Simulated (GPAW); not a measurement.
# GaP: convergence and level of theory in optics

Settings are changed, step by step, from a base run on GaP.

Program: GPAW 26.7.0. Level of theory: DFT, LDA, plane-wave PAW (GPAW data sets), scalar-relativistic, RPA, optical limit. Results are calculated unless marked as measured.

## (1) Starting point

Symmetry: F-43m, No. 216, cubic system. The conventional cell has a = 5.451 Å, b = 5.451 Å, c = 5.451 Å, α = 90.00°, β = 90.00°, γ = 90.00°. Nearest to Ga lie 4 P at 2.36 Å. P has 4 Ga at 2.36 Å nearest. Farther neighbours are not listed.

Structure file:

```cif
data_structure
_symmetry_space_group_name_H-M 'P 1'
_symmetry_Int_Tables_number 1
_cell_length_a 3.8541
_cell_length_b 3.8541
_cell_length_c 3.8541
_cell_angle_alpha 60.000
_cell_angle_beta 60.000
_cell_angle_gamma 60.000
_cell_volume 40.48
loop_
_atom_site_label
_atom_site_type_symbol
_atom_site_fract_x
_atom_site_fract_y
_atom_site_fract_z
_atom_site_occupancy
Ga1 Ga 0.00000 0.00000 0.00000 1
P2 P 0.75000 0.75000 0.75000 1
```

## (2) Ground state

The self-consistent density comes first; it also tells whether there is a gap, which decides the occupations and the need for a Drude term.

This step: DFT, LDA, plane-wave PAW (GPAW data sets), scalar-relativistic, ground state (GPAW 26.7.0).

Contents of gs.py:

```python
from ase import Atoms
from ase.dft.bandgap import bandgap
from gpaw import GPAW, PW, FermiDirac

atoms = Atoms(['Ga', 'P'],
              cell=[[0.000000000000, 2.725250000000, 2.725250000000],
                    [2.725250000000, 0.000000000000, 2.725250000000],
                    [2.725250000000, 2.725250000000, 0.000000000000]],
              scaled_positions=[[0.000000000000, 0.000000000000, 0.000000000000],
                                [0.750000000000, 0.750000000000, 0.750000000000]],
              pbc=[True, True, True])
atoms.calc = GPAW(mode=PW(500), xc='LDA', kpts={'size': (7, 7, 7), 'gamma': True},
                  occupations=FermiDirac(0.05), maxiter=150, txt='gs.txt')
print('energy (eV)', atoms.get_potential_energy())
print('Fermi level (eV)', atoms.calc.get_fermi_level())
print('valence electrons', atoms.calc.get_number_of_electrons())
print('gap (eV)', bandgap(atoms.calc, output=None)[0])
print('direct gap (eV)', bandgap(atoms.calc, direct=True, output=None)[0])
atoms.calc.write('gs.gpw')
```

Started as:

```console
> OMP_NUM_THREADS=1 python gs.py
```

Numbers of over 12 decimals in the logs are rounded to 6 here.

The log of the run:

```text
__  _  _
 | _ |_)|_||  |
 |__||  | ||/\| - 26.7.0

Versions:
  Python: 3.12.14
  ASE:    3.29.0
  Numpy:  2.5.5
  Scipy:  1.18.1
  Libxc:  7.0.0

Input parameters:
  mode=PW(ecut=500.0),
  kpts=MonkhorstPack(size=(7, 7, 7), gamma=True),
  maxiter=150,
  occupations=Occupations(name='fermi-dirac', width=0.05, fixmagmom=False),
  xc=XC(name='LDA')

Diagonalizing LCAO Hamiltonian
Converting LCAO to pw mode

[...]
|          6 |         8.546 |     0.000 |
|          7 |         8.546 |     0.000 |

Gap: 1.461 eV
Transition (v -> c):
  (s=0, k=0, n=3, [0.00, 0.00, 0.00]) -> (s=0, k=16, n=4, [0.43, 0.43, 0.00])
Direct/indirect transitions are different
Direct gap: 1.686 eV
Transition at: (s=0, k=0, n=3, [0.00, 0.00, 0.00])

--- standard output ---
energy (eV) -10.356880
Fermi level (eV) 5.424220
valence electrons 8.0
gap (eV) 1.460947
direct gap (eV) 1.686403
[key lines of the parts left out:]
Converged in 8 steps
Free energy:     -10.356880
dipole moment: (-10.875688, -10.875688, -10.875688)  # |e|*Ang
```

Run time: 3.6 s. Hardware: 1 thread of Arm Neoverse V1, shared host; peak memory 0.12 GiB.

Read-outs, printed or worked out from the files:

```
energy                 : -10.36 eV
Fermi energy           : 5.424 eV
gap on the k-mesh      : 1.461 eV
direct gap on the mesh : 1.686 eV
electrons              : 8
```

There is a gap, 1.46 eV on this mesh (points off the mesh can give less), so no carriers' term is needed.

## (3) Bands for the response

The response needs many more empty bands than the density does.

This step: DFT, LDA, plane-wave PAW (GPAW data sets), scalar-relativistic, bands at fixed density (GPAW 26.7.0).

Contents of nscf.py:

```python
from ase.dft.bandgap import bandgap
from gpaw import GPAW, FermiDirac

calc = GPAW('gs.gpw').fixed_density(kpts={'size': (16, 16, 16), 'gamma': True}, nbands=32, convergence={'bands': 26},
                                    occupations=FermiDirac(0.001), txt='nscf.txt')
print('gap (eV)', bandgap(calc, output=None)[0])
print('direct gap (eV)', bandgap(calc, direct=True, output=None)[0])
print('top band over the Fermi level (eV)', min(calc.get_eigenvalues(kpt=k)[25] for k in range(len(calc.get_ibz_k_points()))) - calc.get_fermi_level())
calc.write('full.gpw', mode='all')
```

Started as:

```console
> OMP_NUM_THREADS=1 python nscf.py
```

The log of the run:

```text
Diagonalizing LCAO Hamiltonian
Converting LCAO to pw mode
convergence criteria:
- Maximum integral of absolute [eigenst]ate change: 4e-08 eV^2 / valence electron
maximum number of iterations: 150

SCF iterations
|iter     |      energy | eigst |  dens |
|iter:   1||             | +3.43 |       |
|iter:   2||             | +1.63 |       |
|iter:   3||             | -0.68 |       |
|iter:   4||             | -2.23 |       |
|iter:   5||             | -3.96 |       |
|iter:   6||             | -5.34 |       |
|iter:   7||             | -6.81 |       |
|iter:   8||             | -7.67c|       |
SCF steps: 8
  __  _  _
 | _ |_)|_||  |
 |__||  | ||/\| - 26.7.0

Versions:
  Python: 3.12.14
  ASE:    3.29.0
  Numpy:  2.5.5
  Scipy:  1.18.1
  Libxc:  7.0.0

Input parameters:
  mode=PW(ecut=500.0),
  convergence={'bands': 26},
  gpts=array([20, 20, 20]),
  kpts=MonkhorstPack(size=(16, 16, 16), gamma=True),
  maxiter=150,
  nbands=32,
  occupations=Occupations(name='fermi-dirac', width=0.001, fixmagmom=False),
  parallel={},
  xc=XC(name='LDA')

--- standard output ---
gap (eV) 1.462266
direct gap (eV) 1.686403
top band over the Fermi level (eV) 27.683574
```

Run time: 53 s. Hardware: 1 thread; peak memory 0.24 GiB.

Read-outs, printed or worked out from the files:

```
gap on the k-mesh : 1.462 eV
```

## (4) Dielectric function, RPA

Local fields let the induced charge screen the field inside the cell, which as a rule lowers ε, most along directions where the density is uneven.

This step: DFT, LDA, plane-wave PAW (GPAW data sets), scalar-relativistic, RPA, optical limit (GPAW 26.7.0).

Contents of df.py:

```python
from gpaw.response.df import DielectricFunction

df = DielectricFunction('full.gpw', frequencies={'type': 'nonlinear', 'domega0': 0.03, 'omega2': 8},
                        ecut=50,
                        eta=0.1,
                        nbands=26,
                        txt='df.txt')
for direction in ['x']:
    df.get_dielectric_function(xc='RPA', direction=direction, filename=f'df_{direction}.csv')
```

Started as:

```console
> OMP_NUM_THREADS=1 python df.py
```

The log of the run:

```text
Using integrator: PointIntegrator
NonLinearFrequencyDescriptor(from 0.000 to 44.848 eV, 451 points)
Nonperiodic BCs:  [False False False]
Using integrator: PointIntegrator
NonLinearFrequencyDescriptor(from 0.000 to 44.848 eV, 451 points)
Nonperiodic BCs:  [False False False]

Calculating chi0 body with:
    Ground state adapter containing:
    Number of spins: 1
    Number of kpoints: 4096
    Number of irreducible kpoints: 145
    Number of completely occupied states: 4
    Number of partially occupied states: 4

    Linear response parametrization:
    q_c: [0.0, 0.0, 0.0]
[...]
Calculating chi0 optical extensions with:
    Ground state adapter containing:
    Number of spins: 1
    Number of kpoints: 4096
    Number of irreducible kpoints: 145
    Number of completely occupied states: 4
    Number of partially occupied states: 4

    Linear response parametrization:
    Number of frequency points: 451
    Planewave cutoff: 50.0
    Number of bands: 26
    Number of planewaves: 27
    Broadening (eta): 0.1
Integrating chi0 head and wings.

Symmetries of q_c:
    Direct symmetries (Uq -> q): 24
    Indirect symmetries (TUq -> q): 24
In total 48 allowed symmetries.

145 groups of equivalent kpoints. 96.4599609375% reduction.

Integral kind: spectral function wings
```

The job ended after 6.8 s (1 thread; peak memory 0.22 GiB).

Numbers from this step:

* electronic dielectric constant ε∞, mean over x, y and z (by symmetry where fewer were run): 10.24
* main peak of Im epsilon, first axis: 4.380 eV
* centre of weight of the strongest loss peak in the window: 17.13 eV

The Im ε, E ∥ x has structure finer than the step of the table below, so its rows give means over 0.5 eV, whole bins alone (the curve runs from 0 to 19.9 eV). Peaks (eV: height): 4.38: 28.6, 4.79: 22.8, 5.82: 11.4.

Values under the direct gap are tails of Lorentzian lines. Im ε, E ∥ x against photon energy; means over each step:

photon energy (eV), Im ε, E ∥ x and a bar:
```
      0.5        0.1 
      1.0        0.2 
      1.5        0.5 #
      2.0        1.4 ##
      2.5        5.2 #######
      3.0       10.4 ##############
      3.5       12.3 ################
      4.0       14.7 ####################
      4.5       22.5 ##############################
      5.0       14.1 ###################
      5.5        8.7 ############
      6.0        9.7 #############
      6.5        5.5 #######
      7.0        4.3 ######
      7.5        3.7 #####
      8.0        2.3 ###
      8.5        2.4 ###
      9.0        2.2 ###
      9.5        1.7 ##
     10.0        1.7 ##
     10.5        1.3 ##
     11.0        1.1 #
     11.5        0.9 #
     12.0        0.8 #
     12.5        0.7 #
     13.0        0.6 #
     13.5        0.5 #
     14.0        0.5 #
     14.5        0.4 
     15.0        0.4 
     15.5        0.3 
     16.0        0.3 
     16.5        0.3 
     17.0        0.3 
     17.5        0.3 
     18.0        0.3 
     18.5        0.2 
     19.0        0.2 
     19.5        0.2
```

## (5) Long-range kernel, α = 0.5 with scissors of 1.5 eV

The long-range kernel −α/q² adds an attraction of electron and hole with one typed parameter; it suits continuum excitons, not bound series.

This step: DFT, LDA, plane-wave PAW (GPAW data sets), scalar-relativistic, linear-response TDDFT with the long-range kernel, α = 0.5, optical limit (GPAW 26.7.0).

Changes to df.py since step 4:

```diff
@@ -6,4 +6,5 @@
                         nbands=26,
+                        eshift=1.5,
                         txt='df.txt')
 for direction in ['x']:
-    df.get_dielectric_function(xc='RPA', direction=direction, filename=f'df_{direction}.csv')
+    df.get_dielectric_function(xc='LR0.5', direction=direction, filename=f'df_{direction}.csv')
```

Started as:

```console
> OMP_NUM_THREADS=1 python df.py
```

The log of the run:

```text
Using integrator: PointIntegrator
NonLinearFrequencyDescriptor(from 0.000 to 44.848 eV, 451 points)
Nonperiodic BCs:  [False False False]
Using integrator: PointIntegrator
NonLinearFrequencyDescriptor(from 0.000 to 44.848 eV, 451 points)
Nonperiodic BCs:  [False False False]

Calculating chi0 body with:
    Ground state adapter containing:
    Number of spins: 1
    Number of kpoints: 4096
    Number of irreducible kpoints: 145
    Number of completely occupied states: 4
    Number of partially occupied states: 4

    Linear response parametrization:
    q_c: [0.0, 0.0, 0.0]
[...]
Calculating chi0 optical extensions with:
    Ground state adapter containing:
    Number of spins: 1
    Number of kpoints: 4096
    Number of irreducible kpoints: 145
    Number of completely occupied states: 4
    Number of partially occupied states: 4

    Linear response parametrization:
    Number of frequency points: 451
    Planewave cutoff: 50.0
    Number of bands: 26
    Number of planewaves: 27
    Broadening (eta): 0.1
Integrating chi0 head and wings.

Symmetries of q_c:
    Direct symmetries (Uq -> q): 24
    Indirect symmetries (TUq -> q): 24
In total 48 allowed symmetries.

145 groups of equivalent kpoints. 96.4599609375% reduction.

Integral kind: spectral function wings
```

Wall time 6.9 s (1 thread); peak memory 0.22 GiB.

Numbers from this step:

- electronic dielectric constant ε∞, mean over x, y and z (by symmetry where fewer were run): 10.50
- main peak of Im epsilon, first axis: 4.125 eV

The Im ε has structure finer than the step of the table below, so its rows give means over 0.5 eV, whole bins alone (the curve runs from 0 to 19.9 eV). Peaks (eV: height): base run 4.38: 28.6, 4.79: 22.8, 5.82: 11.4; long-range kernel, α = 0.5 with scissors of 1.5 eV 4.11: 37.4.

The runs together. The Im ε by photon energy; means over each step:

```
photon energy (eV)  base run  long-range kernel, α = 0.5 with scissors of 1.5 eV
               0.5    0.0655                                              0.0418
               1.0     0.158                                              0.0906
               1.5     0.494                                               0.157
               2.0      1.43                                               0.262
               2.5      5.20                                               0.477
               3.0      10.4                                                1.50
               3.5      12.3                                                5.52
               4.0      14.7                                                24.9
               4.5      22.5                                                24.8
               5.0      14.1                                                20.8
               5.5      8.72                                                21.8
               6.0      9.69                                                13.0
               6.5      5.55                                                6.54
               7.0      4.34                                                6.14
               7.5      3.71                                                5.81
               8.0      2.26                                                3.39
               8.5      2.40                                                3.02
               9.0      2.18                                                2.57
               9.5      1.67                                                1.68
              10.0      1.65                                                1.89
              10.5      1.31                                                1.73
              11.0      1.12                                                1.35
              11.5     0.917                                                1.37
              12.0     0.773                                                1.09
              12.5     0.658                                               0.942
              13.0     0.582                                               0.788
              13.5     0.495                                               0.674
              14.0     0.464                                               0.581
              14.5     0.405                                               0.521
              15.0     0.373                                               0.450
              15.5     0.326                                               0.426
              16.0     0.302                                               0.375
              16.5     0.311                                               0.349
              17.0     0.287                                               0.307
              17.5     0.294                                               0.288
              18.0     0.260                                               0.298
              18.5     0.239                                               0.276
              19.0     0.188                                               0.282
              19.5     0.155                                               0.250
```

ε∞ goes from 10.2 to 10.5 and the main peak goes from 4.38 to 4.12 eV, at about the same cost with the bands' step included (this step alone took 6.9 s, against 6.8 s). Kernel and scissors change together here, so their effects are mixed.

## (6) Local-field cutoff, 15 eV

Local fields come from the short-wavelength part of the response; the cutoff sets how many plane waves describe it.

This step: DFT, LDA, plane-wave PAW (GPAW data sets), scalar-relativistic, RPA, optical limit (GPAW 26.7.0).

Contents of df.py:

```python
from gpaw.response.df import DielectricFunction

df = DielectricFunction('full.gpw', frequencies={'type': 'nonlinear', 'domega0': 0.03, 'omega2': 8},
                        ecut=15,
                        eta=0.1,
                        nbands=26,
                        txt='df.txt')
for direction in ['x']:
    df.get_dielectric_function(xc='RPA', direction=direction, filename=f'df_{direction}.csv')
```

Started as:

```console
> OMP_NUM_THREADS=1 python df.py
```

The log of the run:

```text
Using integrator: PointIntegrator
NonLinearFrequencyDescriptor(from 0.000 to 44.848 eV, 451 points)
Nonperiodic BCs:  [False False False]
Using integrator: PointIntegrator
NonLinearFrequencyDescriptor(from 0.000 to 44.848 eV, 451 points)
Nonperiodic BCs:  [False False False]

Calculating chi0 body with:
    Ground state adapter containing:
    Number of spins: 1
    Number of kpoints: 4096
    Number of irreducible kpoints: 145
    Number of completely occupied states: 4
    Number of partially occupied states: 4

    Linear response parametrization:
    q_c: [0.0, 0.0, 0.0]
[...]
Calculating chi0 optical extensions with:
    Ground state adapter containing:
    Number of spins: 1
    Number of kpoints: 4096
    Number of irreducible kpoints: 145
    Number of completely occupied states: 4
    Number of partially occupied states: 4

    Linear response parametrization:
    Number of frequency points: 451
    Planewave cutoff: 15.0
    Number of bands: 26
    Number of planewaves: 1
    Broadening (eta): 0.1
Integrating chi0 head and wings.

Symmetries of q_c:
    Direct symmetries (Uq -> q): 24
    Indirect symmetries (TUq -> q): 24
In total 48 allowed symmetries.

145 groups of equivalent kpoints. 96.4599609375% reduction.

Integral kind: spectral function wings
```

Elapsed: 6.7 s, on 1 thread; peak memory 0.2 GiB.

This step gave:

- electronic dielectric constant ε∞, mean over x, y and z (by symmetry where fewer were run): 11.20
- main peak of Im epsilon, first axis: 4.352 eV
- centre of weight of the strongest loss peak in the window: 17.42 eV

The local-field cutoff is low, so local fields may not be converged.

The Im ε has structure finer than the step of the table below, so its rows give means over 1 eV, whole bins alone (the curve runs from 0 to 19.9 eV). Peaks (eV: height): base run 4.4: 28.6, 4.8: 22.8, 5.8: 11.4; local-field cutoff, 15 eV 4.3: 34.0, 4.7: 25.3, 5.8: 13.8.

The runs together. Table of Im ε by photon energy; means over each step:

```
photon energy (eV)  base run  local-field cutoff, 15 eV
                 1     0.176                      0.190
                 2      1.63                       1.69
                 3      10.0                       10.6
                 4      17.0                       20.5
                 5      13.9                       15.3
                 6      8.79                       9.88
                 7      4.35                       4.52
                 8      2.56                       2.66
                 9      2.14                       2.12
                10      1.57                       1.44
                11      1.09                      0.913
                12     0.781                      0.643
                13     0.571                      0.467
                14     0.462                      0.354
                15     0.371                      0.266
                16     0.303                      0.221
                17     0.296                      0.167
                18     0.263                      0.125
                19     0.195                     0.0827
```

ε∞ goes from 10.2 to 11.2, the main peak goes from 4.38 to 4.35 eV and the centre of weight of the strongest loss peak goes from 17.1 to 17.4 eV, at about the same cost with the bands' step included (this step alone took 6.7 s, against 6.8 s).

(Continued in part 2 of 2.)

[Machine, clock and banner lines and Python warnings are left out of the logs.]

[Logs are printed without paths, hosts, clocks, repeated set-up lines and the standing remarks that a program may print on its own settings, such as how far it seeks lower states.]

[Hosts, paths, dates, database ids (printed as entryN), source tags and the programs' standing remarks are cut or masked in the printed files.]
